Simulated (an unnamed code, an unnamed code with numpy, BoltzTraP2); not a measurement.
## AlAs: |S| of holes against n = N_ionised, fitted and tested on a withheld row

System: AlAs, 2 Al and 2 As in the cell, space group P6_3mc. Cell as run: a = 3.971, b = 3.971, c = 6.529 Å, angles 90.0, 90.0, 120.0°, 4 atoms. From the study “AlAs: polar coupling, polarons and model mobilities”.

Method: DFT LDA, scalar-relativistic, plane waves, PAW (unnamed code). Settings shared by all rows: cutoff 420 eV. The relaxation-time mobilities include in-scattering, computed again from the inputs after a first pass without it. The continuum model cannot tell whether a carrier traps itself on a few atoms, as holes do in many halides and oxides. Two models stand side by side: the polaron model dresses the carrier and counts polar modes alone, while the relaxation-time model keeps the bare mass and adds acoustic and impurity scattering, so their mobilities need not agree. Hellwarth's formula also reads low where kT is well under the phonon energy, by about 3kT/2ħω. These are closed-form models on parabolic, isotropic bands, good for trends.

Parabolic valleys; elastic rates added, polar scattering with in-scattering (Rode's ladder).

Results; the value marked ? is withheld:

```csv
n = N_ionised (cm⁻³),|S| of holes (μV/K)
1.000e15,1080
1.000e16,884
1.000e17,?
1.000e18,518
1.000e19,346
1.000e20,163
```

Choose a law, fit it, and give the withheld |S| of holes (n = N_ionised = 1.000e17 cm⁻³).

**Law.** For a non-degenerate semiconductor the Seebeck coefficient moves by (k/e) ln 10 = 198 μV/K for each decade of carriers, a straight line in log10 n. Only rows with |S| over 200 μV/K (a picked bound, near the onset of degeneracy) and past any maximum of |S| are used. In symbols, S = c0 + c1 log10 n, with |S| of holes in μV/K.

**Fit.** Least squares on 4 rows: the means are 17 for log10 n and 707 for the value; the sums about the means are Sxx = 10 and Sxy = -1834. So c1 = Sxy/Sxx = -183.4 and c0 = 707 − c1 × 17 = 3824.8.

```csv
n = N_ionised (cm⁻³),log10 n,computed,fit,computed − fit
1.000e15,15,1080,1073.8,6.2
1.000e16,16,884,890.4,-6.4
1.000e18,18,518,523.6,-5.6
1.000e19,19,346,340.2,5.8
```

The slope is -183 μV/K a decade, 92 % of the non-degenerate 198.

**Prediction.** At n = N_ionised = 1.000e17 cm⁻³, log10 n = 17, so the law predicts 707.0 μV/K. The computed value is 694 μV/K, 13.0 below the prediction (1.8 % of it). The row lies between fitted rows, so this is an interpolation. The miss is 2.2 times the rms residual of the fit, 6.0.

Wall times in the study that this comes from, which may hold more runs than are used here (LDA, AlAs, 4 atoms), all on 2 threads of Arm Neoverse V2, shared host:

| program | run | k-mesh | cutoff | dense mesh | runs | wall time |
| --- | --- | --- | --- | --- | --- | --- |
| unnamed code | SCF | 6×6×4 | 420 eV | – | 3 | 1.9 to 4 s each |
| unnamed code | cell relaxation | 9×9×4 | 420 eV | – | 2 | 7.2 to 15 s each |
| unnamed code | SCF | 9×9×4 | 420 eV | – | 1 | 5.9 s |
| unnamed code | SCF, dense-mesh levels and bands, from a saved state | 9×9×4 | 420 eV | 18×18×10 | 1 | 24 s |
| unnamed code | SCF and states at listed k-points, from a saved state | 9×9×4 | 420 eV | – | 3 | 4.4 to 21 s each |
| BoltzTraP2 | BoltzTraP2 interpolation and integration | – | – | 18×18×10 | 1 | 5 s |
| unnamed code | relaxation of atoms and states at listed k-points | 6×6×4 | 420 eV | – | 6 | 3.7 to 12 s each |
| unnamed code | DFPT phonons | 9×9×4 | 420 eV | – | 1 | 2.3 min |

[Launcher and loader lines and one remark on files are left out of these logs.]

[Logs are printed without paths, hosts, clocks, repeated set-up lines and the standing remarks that a program may print on its own settings, such as how far it seeks lower states.]

[Hosts, paths, dates, database ids (printed as entryN), source tags and the programs' standing remarks are cut or masked in the printed files.]
